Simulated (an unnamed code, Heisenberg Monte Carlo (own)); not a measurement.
# From J_ij to an ordering temperature, by hand: CrAgO2

The couplings of CrAgO2 come from one DFT run. What ordering temperature do they give in mean field, and can the program's values be reproduced by hand?

Method: PBEsol with U = 3.5 eV on Cr d; plane-wave spin-polarised DFT, collinear, PAW, exchange couplings from one run's states; PAW set soft_1, in the unnamed code.

In doubt: couplings from runs with rigid moments are approximate, which bears on exchange couplings and what follows from them.

**1. The structure**

It takes space group R-3m (No. 166, trigonal). Conventional cell: a = 2.985 Å, b = 2.985 Å, c = 18.510 Å, α = 90.00°, β = 90.00°, γ = 120.00°. Cr has 6 O at 2.00 Å nearest. Nearest to Ag lie 2 O at 2.07 Å. O has 3 Cr at 2.00 Å and 1 Ag at 2.07 Å nearest. Farther neighbours and most contacts between anions are not listed.

Structure file:

```cif
data_structure
_symmetry_space_group_name_H-M 'P 1'
_symmetry_Int_Tables_number 1
_cell_length_a 12.8123
_cell_length_b 12.4598
_cell_length_c 12.4598
_cell_angle_alpha 13.759
_cell_angle_beta 13.472
_cell_angle_gamma 13.472
_cell_volume 95.22
loop_
_atom_site_label
_atom_site_type_symbol
_atom_site_fract_x
_atom_site_fract_y
_atom_site_fract_z
_atom_site_occupancy
Cr1 Cr 0.75000 0.50000 0.50000 1
Cr2 Cr 0.25000 0.50000 0.50000 1
Ag3 Ag 0.00000 0.00000 0.00000 1
Ag4 Ag 0.50000 0.00000 0.00000 1
O5 O 0.94405 0.11190 0.11190 1
O6 O 0.44405 0.11190 0.11190 1
O7 O 0.55595 0.88810 0.88810 1
O8 O 0.05595 0.88810 0.88810 1
```

**2. Given**

Input file input.yaml:

```yaml
crystal:
  lattice:
    - [2.985, 1.7233905536, 12.34]
    - [0.0, 1.7233905536, 12.34]
    - [1.4925, -0.8616952767, 12.34]
  atoms:
    - { symbol: Cr, position: [0.75, 0.5, 0.5], spin: 2.5 }
    - { symbol: Cr, position: [0.25, 0.5, 0.5], spin: -2.5 }
    - { symbol: Ag, position: [0.0, 0.0, 0.0] }
    - { symbol: Ag, position: [0.5, 0.0, 0.0] }
    - { symbol: O, position: [0.94405, 0.1119, 0.1119] }
    - { symbol: O, position: [0.44405, 0.1119, 0.1119] }
    - { symbol: O, position: [0.55595, 0.8881, 0.8881] }
    - { symbol: O, position: [0.05595, 0.8881, 0.8881] }
magnetization:
  spin_polarized: true
kpoints:
  mp_grid: { grid: [5, 10, 10] }
  band_path:
    path:
      - [0.0, 0.0, 0.0]
      - [0.5, 0.5, 0.5]
      - [0.5, 0.1699174337, 0.8300825663]
      - [0.1601651326, -0.1699174337, 0.5]
      - [0.5, 0.0, 0.5]
      - [0.0, 0.0, 0.0]
      - [0.0, -0.3349587169, 0.3349587168]
    npoints: 11
hamiltonian:
  xc: pbesol
  hubbard:
    sites: [{ species: Cr, l: d, u_eff: 3.5, starting_ns: occupation_matrices }]
    projectors: ortho-atomic
  pseudopotentials: { kind: paw, paw: { folder: soft_1 }, xc_functional: pbe }
scf:
  occupations: { method: fermi_dirac, width: 0.05 }
  lower_state_search: "off"
output:
  write_bands: true
  eigenstates:
    nscf_kmesh: { grid: [5, 10, 10] }
    top_band: c90
    exchange_couplings: { magnetic: [{ species: Cr }] }
checkpoint:
  read: ground.run
```

Run with:

```sh
$ dft run input.yaml --threads 4 --pin off --max-ram 8192MiB --backend cpu --events-out ev --progress --plain --runs-dir out
```

Numbers of over 12 decimals in the logs are rounded to 6 here.

What it wrote:

```text
[...]
k-point 1 ↑: bands = [... 41 lower, 10.4607, 10.7004, 11.0205, 11.1324, 14.0490, 14.8986, 15.5882, 15.6009, ... 8 higher]
  k-point 2 ↑: bands = [... 41 lower, 10.3491, 10.6039, 11.1753, 11.2359, 14.2110, 14.3829, 15.4816, 15.5395, ... 8 higher]
  k-point 57 ↓: bands = [... 41 lower, 10.4713, 10.9759, 11.5525, 11.8460, 14.7813, 14.9694, 15.2683, 15.5951, ... 8 higher]
Occupation matrices written to <dir>
[key lines of the parts left out:]
SCF converged after 11 iterations
Magnetization: 0.0000 μB (45.0000 up, 45.0000 down)
Free energy (F): -23982.825219 eV
Fermi energy:    12.880612 eV
```

Wall time 18 min (4 threads of Arm Neoverse V1, shared host); peak memory 3.2 GiB; 71 min of CPU time.

This run about the antiferromagnetic state, at constrained moments, gave the couplings below. The convention is E = −Σ J_ij e_i·e_j over ordered pairs of unit vectors, so every pair counts twice and J > 0 favours parallel moments. The Cr atoms that carry the moments see the same couplings, so one of them stands for all; s is +1 for neighbours whose moment is parallel in this state and −1 for opposed ones.

```tsv
distance (Å)	neighbours z	s	J (meV)
2.98	6	+1	0.931
5.17	6	+1	0.103
5.97	6	+1	-0.162
6.41	6	-1	-0.132
7.07	6	-1	-0.0548
7.67	12	-1	-0.0483
```

Shells beyond 7.67 Å are left out: from this cut on the running sum stays, over the next shells, within 2.5 % of the sum out to 11.4 Å, so closeness to the program's value is partly built in; the exercise shows the formula.

**3. Mean-field temperature**

Replace the neighbours of one spin by their thermal mean, ⟨e_j⟩ = s_j m ẑ. Since each pair enters the energy twice, the spin feels E = −h e_z with h = 2 J₀ m and J₀ = Σ z s J. A classical unit vector in this field has m = L(h/k_BT), and the Langevin function starts as L(x) ≈ x/3. A solution with m ≠ 0 first appears where 2 J₀/(3 k_BT) = 1.

| distance (Å) | z × s × J | term (meV) | running J₀ (meV) | 2 J₀/3k_B (K) |
| --- | --- | --- | --- | --- |
| 2.98 | 6 × (+1) × (0.931) | 5.59 | 5.59 | 43.2 |
| 5.17 | 6 × (+1) × (0.103) | 0.618 | 6.20 | 48.0 |
| 5.97 | 6 × (+1) × (-0.162) | -0.972 | 5.23 | 40.5 |
| 6.41 | 6 × (-1) × (-0.132) | 0.792 | 6.02 | 46.6 |
| 7.07 | 6 × (-1) × (-0.0548) | 0.329 | 6.35 | 49.1 |
| 7.67 | 12 × (-1) × (-0.0483) | 0.580 | 6.93 | 53.6 |

With k_B = 0.08617 meV/K: T = 2 × 6.932 / (3 × 0.08617) = 53.6 K. The program, summing all shells, gives 53.5 K.

**4. Energies of other orders**

The energy of a collinear order is −Σ z s J a spin, with the signs s of that order. Summed by program over every pair out to 11.4 Å, against the free energies of self-consistent runs at a smearing of 0.05 eV (meV a magnetic atom, above «antiferro q=(1/2,1/2,1/2) +−»; q in fractions of the reciprocal vectors of the smallest cell):

| typed order | from the couplings | self-consistent | largest moment (μB) |
| --- | --- | --- | --- |
| ferro + | 3.30 | 3.40 | 2.49 |
| antiferro q=(0,1/2,1/2) +− | 9.85 | 8.21 | 2.46 |
| antiferro q=(0,0,1/2) +− | 10.1 | 8.42 | 2.46 |

**5. Summary of results**

```
J₀ from the table                     : 6.93 meV
mean-field temperature by hand        : 53.6 K
mean-field temperature of the program : 53.5 K
```

The table gives J₀ = 6.93 meV and a mean-field temperature of 53.6 K, 0.29 % from the program's value. Summed by distance, the neighbours at 2.98 Å support the order most, with 5.59 meV. The negative terms, 1 of 6, work against the order and lower J₀ by 0.972 meV together. The couplings miss the energies of the other orders by up to 20 %; leaving out the last 1 Å of pairs moves the sums by up to 0.0140 meV. Fluctuations lower the estimate: 37.4 K by Tyablikov, 37.6 K by Monte Carlo (own code), smoothed heat-capacity peak and 40.6 K by its susceptibility peak, against 53.5 K in mean field.

What this leaves open: In sibling runs with other settings (the kind of rotation, the Hubbard U and strain; 12 of 12 at rigid moments) the mean-field temperature, where this order stays the lowest by its couplings, runs from 38.6 to 91.1 K; it is not, or not firmly, in 3 (U = 1.75 eV on Cr d, isotropic strain -4 % and U = 0). This exercise is set only for crystals whose listed pairs give the program's mean-field value within 4 %, so that agreement is no test of the method. Temperatures are for classical spins of fixed length. The cell is a database entry; whether it is the phase that this substance takes at low temperature was not checked, so the results belong to this structure alone. The program's own search for lower states was off in the run that this rests on.

[Logs and program files are shortened in this print: banners, set-up blocks, solver, clock and traceback lines can be left out without a mark of their own.]

[Logs are printed without paths, hosts, clocks, repeated set-up lines and the standing remarks that a program may print on its own settings, such as how far it seeks lower states.]

[Hosts, paths, dates, database ids (printed as entryN), source tags and the programs' standing remarks are cut or masked in the printed files.]

[Where a cell is said to come from a database of computed structures, the database is the Materials Project.]
